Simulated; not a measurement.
# V_O (site 2) (0) in a 64-atom cell of LiLaO2 (P2_1/c), part 2 of 2

Wanted: the geometry of V_O (site 2) at charge 0 in LiLaO2 (P2_1/c), and the states that it brings. We take a cell of 64 host atoms with 1 O taken out.

Plane-wave PAW DFT, PBEsol; relaxation and single points of a defect supercell.

So far: Starting point; Relaxing the atoms, PBEsol.

## Step 2: Relaxing the atoms, PBEsol (continued)

Level of this step: plane-wave PAW DFT, PBEsol; relaxation of all atoms of a defect supercell.

The steps of the relaxation:

```
step  energy less that of the first step (eV)  largest force component (eV/Å)
   1                                   0.0000                          1.1196
   2                                  -0.5039                          1.3369
   3                                  -1.0034                          0.3223
   4                                  -1.1279                          0.2166
   5                                  -1.1592                          0.0672
   6                                  -1.1574                          0.1318
   7                                  -1.1657                          0.0362
   8                                  -1.1664                          0.0479
   9                                  -1.1660                          0.0607
  10                                  -1.1677                          0.0063
```

Relaxation steps 6, 9 were tried and not accepted.

The atoms that moved most (Å, from the sites as typed, ahead of the random displacement, the mean shift of all atoms taken out):

```
atom      dx      dy      dz  length
Li14   0.163  -0.053   0.557   0.583
 Li1   0.075   0.081  -0.207   0.235
 O56   0.119   0.039  -0.152   0.197
 O63  -0.041  -0.013  -0.132   0.138
 O39  -0.100   0.048   0.017   0.112
La29  -0.075  -0.030   0.046   0.093
 Li9  -0.014  -0.022  -0.084   0.088
La23   0.007  -0.085   0.013   0.086
```

The largest force component ends at 0.0063 eV/Å, within the tolerance of 0.02 eV/Å. The energy fell by 1.17 eV, counted from the randomly displaced start.

The atoms nearest to the centre after the run:

```
atom  distance (Å)
 Li1         2.329
La18         2.496
La28         2.528
La21         2.567
La29         2.575
Li14         2.680
 O36         2.869
 O33         2.888
```

## Step 3: Single point on the relaxed structure

The relaxed structure is kept and the sampling changed to a 2×2×2 shifted mesh. This run also reports how far each state near the gap is spread, and the spin density at the nuclei.

The sampling is now a 2×2×2 shifted mesh.

Contents of q0_M2.point/input.yaml:

```yaml
crystal:
  checkpoint: "../q0_M2.relax.run"
  host: checkpoint
basis:
  ecutwfc: 420
  xc_grid: 2
hamiltonian:
  xc: pbesol
kpoints:
  mp_grid: { grid: [2, 2, 2], shift: [0.5, 0.5, 0.5] }
magnetization:
  spin_polarized: true
  initial_magnetization: 2
  spin_locking: { lock_magnetization: hard }
scf:
  occupations: { method: fermi_dirac, width: 0.01 }
  max_iter: 80
output:
  forces: true
  eigenvalues: true
  charged_corrections:
    epsilon: [4.5, 4.58, 4.51]
    static_epsilon: [[20.94, 0.0, 1.74], [0.0, 19.87, 0.0], [1.74, 0.0, 23.55]]
    defect_position: [0.387811, 0.302505, 0.175212]
  eigenstates: { localisation: true }
  populations: true
  efg: {}
  band_densities: [{ bands: [v1, v1] }, { bands: [c1, c1] }]
  write_density: true
  write_potential: true
  volumetric_format: npy
  elf: true
checkpoint:
  read: "../q0_M2.relax.run"
  write: "../q0_M2.point.run"
  compress: false
  write_wavefunctions: false
  write_every: 100000
```

Run with:

```console
dft run input.yaml --threads 4 --pin off --max-ram 7536MiB --backend cpu --events-out ev --progress --plain --runs-dir out
```

Numbers of over 12 decimals in the logs are rounded to 6 here.

The log of the run:

```text
[...]
crystal.checkpoint: the structure is that of <dir>, a `relax` run, at its step 10: its result, under pbesol at a charge of 0 e; 63 atoms read, 0 with a starting moment; crystal.structure_sha256 for this input is
La: projections on atomic orbitals take those of the free atom [Kr 4d10] 4f0 5s2 5p6 5d1 6s2, of charge +0.00 (hamiltonian.pseudopotentials.projection_atoms); the dataset's partial waves leave at most 1.9e-5 of an orbital's norm unspanned inside its sphere
La: output.efg is read without spin–orbit coupling, which moves field gradients at and beside such atoms by some per cent and up to a factor of two; PAW files take it under magnetization.noncollinear and magnetization.spin_orbit
[...]
Crystal: 63 atoms, lattice volume = 819.245 Å³
Basis set: ecut = 420 eV, 16015 PW (Γ), exchange–correlation on 150×128×150 points (8 copies of the dense FFT grid, shifted against one another)
Bands: 269, of which v1, the nominal top of the filled ones, is band 205 counted from 1 (204 counted from 0)
Symmetry: 1 space group operations
[...]
k-points: 4 of 8 (time reversal used)
[...]
Stability of the state it starts from, as read at its close in the collinear treatment: not read negative (Ritz values of 1 − χ₀K, real part plus size of imaginary part, from 1.1 to 1.4, by its mixing steps under no symmetry); [...]
Starting moments: Σ|m| = 2 μB on 63 of 63 sites; this step starts from the density that it was given
[...]
iter 1 solved again at ethr=6.65e-7 eV; its pass at ethr=3.10e-3 eV (dr2=2.73e-3 eV) is discarded
[...]
SCF iter   8: F=-119311.421658 eV  HF=-119311.421658 eV  |F-HF|=4.63e-9  |Δ(HF+E_count)|=   4.74e-9  Δρ=5.35e-7 (↑5.35e-7 ↓5.08e-7)  dr2=9.82e-9  dr2_m=1.32e-10  M=2.000 μB ∫|m|=2.059 μB  ethr=1.70e-11  ⟨swp⟩=7.9  Hψ=10958  notcnv=0
SCF 1 converged in 8 iterations: F = -119311.421658 eV  dr2 = 9.82e-9
[...]
SCF converged after 8 iterations
[...]
Magnetization: 2.0000 μB (206.0000 up, 204.0000 down)
Absolute magnetization: 2.0626 μB (∫|ρ↑−ρ↓|, with the PAW one-centre terms)
[...]
Per-site moments (μB) at R_I (Å): [(0.022438, 0.770373), (0.000242734, 0.784931), (0.000562473, 0.800985), [... 60 left out ...]
Free energy (F): -119311.421658 eV
[...]
Internal energy: -119311.421658 eV  (E = F + TS)
E sigma→0 (E₀):  -119311.421658 eV
Fermi energy:    12.017118 (↑ 12.088664, ↓ 10.325703) eV
[...]
--- Forces (eV/Å), atoms counted from 1 ---
  atom   1  Li     0.00945961     0.00095382    -0.00916886
  atom   2  Li    -0.00181519     0.00392343    -0.00432834
  [... 11 atoms left out ...]
  atom  14  Li     0.00459891    -0.00475795     0.00270909
  [... 3 atoms left out ...]
  atom  18  La    -0.02497266     0.01044166    -0.02686797
  [... 2 atoms left out ...]
  atom  21  La     0.00191570    -0.01560140     0.00435670
  [... 6 atoms left out ...]
  atom  28  La     0.00354438     0.02776535     0.03470905
  atom  29  La    -0.00717570    -0.01508638     0.01044559
  [... 3 atoms left out ...]
  atom  33  O     -0.00305858    -0.00412305     0.02453549
  [... 2 atoms left out ...]
  atom  36  O      0.00504450    -0.00358424    -0.01666320
  [... 14 atoms left out ...]
  atom  51  O     -0.00958913     0.00751622     0.00340122
  [... 9 atoms left out ...]
  atom  61  O      0.00335721     0.00034576     0.00566760
  [... 2 atoms left out ...]
  max |Σ_I F_I| component: 1.84e-5 eV/Å
--- PAW observables at the nuclei: V_zz in 10²¹ V/m², potentials from the cell's mean, atoms counted from 1 ---
  atom   1  Li V_zz =    -0.146949   η = 0.3480   by run symmetry: allowed
            electrostatic potential = -174.378103 V   contact ρ = 93.164974 e/Å³   contact ρ_s (e/Å³): all electrons +0.189092, valence +0.185646
  [... 24 lines on atoms farther from the defect left out ...]
  atom  14  Li V_zz =    +0.161774   η = 0.9419   by run symmetry: allowed
[...]
atom  18  La V_zz =    +8.475186   η = 0.7388   by run symmetry: allowed
[...]
atom  21  La V_zz =   +16.000538   η = 0.4544   by run symmetry: allowed
[...]
atom  28  La V_zz =   +13.108927   η = 0.5002   by run symmetry: allowed
[...]
atom  29  La V_zz =   +18.289071   η = 0.4528   by run symmetry: allowed
[...]
atom  33  O  V_zz =    -0.769944   η = 0.8334   by run symmetry: allowed
[...]
atom  36  O  V_zz =    +1.123808   η = 0.5710   by run symmetry: allowed
[...]
atom  51  O  V_zz =    +1.940244   η = 0.4136   by run symmetry: allowed
[...]
atom  61  O  V_zz =    +1.965403   η = 0.4993   by run symmetry: allowed
[...]
--- Band table (eV; the first three rows and the last of 8) ---
[...]
[... further k-points left out ...]
--- Löwdin populations: 63 sites ---
  site symbol       q [e]    m [muB]
     0     Li      2.3159     0.0922
     1     Li      2.2585     0.0032
  [... 11 atoms left out ...]
    13     Li      2.2710     0.0142
  [... 3 atoms left out ...]
    17     La     10.4019     0.4509
  [... 2 atoms left out ...]
    20     La     10.2818     0.1956
  [... 6 atoms left out ...]
    27     La     10.3611     0.4180
    28     La     10.3350     0.2776
  [... 3 atoms left out ...]
    32      O      6.6809     0.0061
  [... 2 atoms left out ...]
    35      O      6.6699    -0.0036
  [... 14 atoms left out ...]
    50      O      6.7137     0.0123
  [... 9 atoms left out ...]
    60      O      6.7264    -0.0013
  [... 2 atoms left out ...]
  spilling = 0.004627 (of n_electrons = 410.000000)
--- Band densities, each state counted as filled ---
  window                                       electrons  max residual (eV)  cut levels
  bands: [v1, v1]                    1.000000 + 1.000000             2.4e-4           0
  bands: [c1, c1]                    1.000000 + 1.000000             1.5e-4           0
```

It took 2.9 min on 4 threads of Intel Xeon Platinum 8259CL at 2.50GHz (Skylake/Cascade Lake), shared host; peak memory 4.7 GiB; 11 min of CPU time.

Reading the cycles: dr2 is the Hartree energy of the density residual (eV), the measure of convergence; HF is the Harris–Foulkes estimate of the energy, which meets the free energy F at convergence.

Under PBEsol at a 2×2×2 shifted mesh the largest force component on this structure is 0.03 eV/Å.

From eigenstates.tsv, first k-point; energies on the run's zero. The participation number counts the atoms that a state is spread over, of 63; bands count from 0.

```
spin  band  energy (eV)  occupation  participation  largest share on  share
down   198        8.220        1.00           29.7               O47   0.07
down   199        8.246        1.00           28.5               O39   0.08
down   200        8.287        1.00           30.0               O48   0.06
down   201        8.304        1.00           30.8               O53   0.07
down   202        8.399        1.00           29.8               O39   0.06
down   203        8.441        1.00           28.9               O38   0.06
down   204       12.167        0.00           11.3              La29   0.16
down   205       12.531        0.00           30.9              La18   0.07
down   206       12.599        0.00           34.2              La29   0.08
down   207       12.613        0.00           38.5              La19   0.05
down   208       12.645        0.00           36.7              La22   0.07
  up   200        8.280        1.00           29.6               O48   0.06
  up   201        8.296        1.00           30.9               O53   0.07
  up   202        8.391        1.00           29.9               O39   0.06
  up   203        8.435        1.00           28.8               O38   0.06
  up   204       10.894        1.00            9.6              La18   0.16
  up   205       11.915        1.00           12.6              La18   0.14
  up   206       12.340        0.00           15.4              La29   0.16
  up   207       12.573        0.00           37.3              La19   0.07
  up   208       12.610        0.00           37.1              La22   0.06
  up   209       12.688        0.00           36.5              La28   0.06
  up   210       12.727        0.00           29.6              La27   0.07
```

Under PBEsol at the first k-point of a 2×2×2 shifted mesh, the highest filled state is spin up, spread over 13 of 63 atoms, and the lowest empty one, 0.25 eV above it, is spin down, spread over 11 of 63 atoms.

Valence electrons by atom (Löwdin), nearest atoms first, with the excess over far atoms of the same element, which can also hold differences between inequivalent host sites (the log counts sites from 0):

```
atom  distance from the centre (Å)  electrons  excess
 Li1                          2.33      2.316   0.058
La18                          2.50     10.402   0.150
La28                          2.53     10.361   0.109
La21                          2.57     10.282   0.030
La29                          2.58     10.335   0.083
Li14                          2.68      2.271   0.013
 O36                          2.87      6.670  -0.026
 O33                          2.89      6.681  -0.015
```

The largest moments in the atoms' spheres: La18 0.09, La28 0.08, La29 0.06, La23 0.04, La21 0.04, Li1 0.02 μB.

Isotropic hyperfine couplings from the contact spin densities (Fermi contact term with core polarisation, no dipolar part), the largest:

```
atom  isotope  distance from the centre (Å)  contact spin density (e/Å³)  A (MHz)
La29    139La                          2.58                         3.71    174.8
La28    139La                          2.53                         2.70    127.2
La18    139La                          2.50                         2.61    123.0
La21    139La                          2.57                         2.15    101.2
 Li1      7Li                          2.33                        0.189     24.3
La20    139La                          5.21                        0.167      7.9
La23    139La                          4.31                        0.115      5.4
 O58      17O                          4.85                       0.0995     -4.5
La22    139La                          5.46                       0.0920      4.3
La19    139La                          4.78                       0.0857      4.0
```

Spin density in the ac plane at fractional y = 0.303, through the centre, with atoms of Li and La and O within 0.45 Å of it.

Values in e/Å³, 13 rows by 16 columns, each cell a mean:
```
 0.001  0.001  0.000  0.001  0.001  0.004  0.017  0.014  0.002  0.001  0.000  0.000  0.001  0.001  0.001  0.000
 0.000  0.000  0.000  0.000  0.000  0.002  0.015  0.017  0.005  0.001  0.000  0.000  0.000  0.000  0.000  0.000
 0.000  0.000  0.000  0.000  0.000  0.002  0.005  0.003  0.001  0.000  0.000  0.000  0.001  0.000  0.000  0.000
 0.000  0.001  0.000  0.000  0.000  0.000  0.000  0.000  0.000  0.000  0.002  0.006  0.004  0.000  0.000  0.000
 0.001  0.001  0.000  0.000  0.001  0.002  0.002  0.000  0.002  0.004  0.005  0.010  0.003 -0.001 -0.001  0.001
 0.001  0.000  0.000  0.000  0.001  0.003  0.012  0.002  0.005  0.012  0.008  0.005  0.002  0.001  0.001  0.003
 0.000  0.000  0.000  0.001  0.001  0.003  0.013  0.005  0.020  0.023  0.003  0.005  0.004  0.004  0.002  0.001
 0.000  0.000  0.000  0.001  0.004  0.005  0.011  0.038  0.049  0.021  0.001  0.001  0.000  0.001  0.000  0.000
 0.000  0.000  0.000  0.001  0.006  0.017  0.050  0.065  0.043  0.007  0.001  0.000  0.001  0.001  0.000  0.000
 0.000  0.000  0.000  0.001  0.012  0.043  0.065  0.059  0.031  0.012  0.005  0.001  0.000  0.000  0.000  0.000
 0.001  0.001  0.003  0.007  0.029  0.056  0.069  0.063  0.042  0.019  0.005  0.001  0.000  0.000  0.000  0.000
 0.002  0.005  0.015  0.007  0.032  0.053  0.062  0.045  0.020  0.006  0.001  0.000  0.000  0.000  0.000  0.001
 0.002  0.004  0.009  0.003  0.015  0.021  0.017  0.013  0.004  0.000  0.000  0.000  0.000  0.001  0.007  0.010
```
Columns run along a (11.0 Å), rows up along c (11.0 Å). Atoms in or near the plane, at fractional coordinates: Li at (0.32, 0.36), Li at (0.83, 0.84), La at (0.12, 0.07), La at (0.61, 0.56), La at (0.39, 0.93), La at (0.88, 0.43), O at (0.89, 0.67), O at (0.41, 0.54), O at (0.92, 0.03).

ELF in the ac plane at fractional y = 0.303, through the centre, with atoms of Li and La and O within 0.45 Å of it. It is the smooth field of the valence electrons, not physical close to the nuclei.

Ten even steps from '0' (0.11 × 1e-1) to '9' (9.47 × 1e-1), each cell a mean:
```
1133212212786588314431001588885
0002466513786787212100001345652
0024677412688873000001100121000
0023565201233310001344203992000
0012221123210000014565204841331
1001100145320000025553100126774
2000000134210000012211101488886
2000000011000000002466522784686
0000110000024553137888833787763
0012432000368885268558822675321
3125542101686684377578511223566
5135531003776773378874100168888
5124210004788741244321211587578
2011000001222222211146621687788
0000111003640266412467621477763
0012454119951685212455310123210
0135664104315863101222112321000
0145542000268741001100025531000
0122221101578742110000024310000
0013677532688864210000011100000
1158778843688752100111000001343
3476368732454321001343100026787
3587677301135664103664200168778
2488752000378887314653100487577
```
Columns run along a (11.0 Å), rows up along c (11.0 Å). Atoms in or near the plane, at fractional coordinates: Li at (0.32, 0.36), Li at (0.83, 0.84), La at (0.12, 0.07), La at (0.61, 0.56), La at (0.39, 0.93), La at (0.88, 0.43), O at (0.89, 0.67), O at (0.41, 0.54), O at (0.92, 0.03).

Electrostatic potential energy in the ac plane at fractional y = 0.303, through the centre, with atoms of Li and La and O within 0.45 Å of it. With pseudopotentials it is smooth inside the atoms' cores, unlike the true potential.

Ten even steps from '0' (-34 eV) to '9' (14 eV), each cell a mean:
```
9887899998510003799999999984479
9999999997400015899999999999999
9999989998522368999999998767999
9999899998877889999999985236899
9999999999999999999999985358999
9989999999999999999999987789999
9999999999999999999998889983259
9999999999999999998655689820059
9999999999999999974100479831489
9999999999996579850000489988888
7899999999940048730002689987656
6899998899720279752247899862002
6899999999966899877789998720001
8999999999889999999999998510015
9999999985358999999999998743468
9999999962258999999999999887889
9999999975689999999999999999999
9999999988999999999999999999999
9999888889999999999999999999999
9987545789999999999999999999999
9862001589999999999999999999999
9620101689999988999999999999878
8610014799987667899999999995115
8743368999852114799999899971017
```
Columns run along a (11.0 Å; values clipped at the 3rd and 97th percentile), rows up along c (11.0 Å). Atoms in or near the plane, at fractional coordinates: Li at (0.32, 0.36), Li at (0.83, 0.84), La at (0.12, 0.07), La at (0.61, 0.56), La at (0.39, 0.93), La at (0.88, 0.43), O at (0.89, 0.67), O at (0.41, 0.54), O at (0.92, 0.03).

From the caveats of place-levels on the PBEsol run of this state at a 2×2×2 shifted mesh, each cut to its opening words:

- charge 0 (2 μB): its alignment with the host at atomic sites is doubtful: the mean over the far sites moves by -0.0738 eV from their farther parts to their nearer, more than [...]
- charge 0 (2 μB): the far atoms show a dipole or second moment of the defect's charge, for which the correction takes or leaves out 0.136 eV: further moments aren't read, and [...]
- charge 0 (2 μB): its displacements don't fall off away from the defect: farther atoms stand 0.037 Å off the host's places

## Step 4: Results

* charge: 0
* total moment: 2.00 μB, locked in the input
* energy over the lowest state of this charge, uncorrected: 0.33 eV
* energy gained in the first finished relaxation of this state as set up: 1.17 eV, from the randomly displaced start
* largest displacement from the ideal sites: 0.58 Å
* atoms nearest to the centre: Li 2.33, La 2.50, La 2.53, La 2.57, La 2.58, Li 2.68 Å
* highest filled state at the first k-point: spin up, spread over 13 of 63 atoms
* lowest empty state at the first k-point: 0.25 eV above it, spin down, spread over 11 of 63 atoms
* largest contact hyperfine coupling: 175 MHz (139La, La29)

**Reading.** At charge 0 the cell relaxes by 1.17 eV from its start (a figure that depends in part on that start) in its first finished relaxation; after the last one (PBEsol) atoms stand up to 0.58 Å from the ideal sites; at the first k-point the highest filled state is spread over 13 of 63 atoms and the lowest empty one lies 0.25 eV above it. place-levels (PBEsol) holds charge 0 at 0 μB (lowest) and 2 μB (0.33 eV over the lowest), and puts (+1/0) at 3.11 eV and (0/−1) at 3.70 eV above the valence top, with a gap of 3.74 eV. Another run of this charge, with another spin or start, lies 0.33 eV lower under PBEsol at a 2×2×2 shifted mesh, so this is not the ground state. The energy fell by 1.168 eV from the randomly displaced start; against the sites as typed, Li14 ends farthest off, by 0.58 Å, once the mean shift is taken out. What this leaves open: PBEsol makes the gap too small and tends to spread out bound carriers; spin–orbit coupling, which can matter with heavy atoms, is left out.

[Logs are printed without paths, hosts, clocks, repeated set-up lines and the standing remarks that a program may print on its own settings, such as how far it seeks lower states.]

[Hosts, paths, dates, database ids (printed as entryN), source tags and the programs' standing remarks are cut or masked in the printed files.]

[A defect's name tells the site on which it was built; relaxed atoms can leave that site.]

[For some hosts the program warned that the k-mesh of the response run may be too coarse for force constants and the static dielectric constant; such warnings are not shown here.]
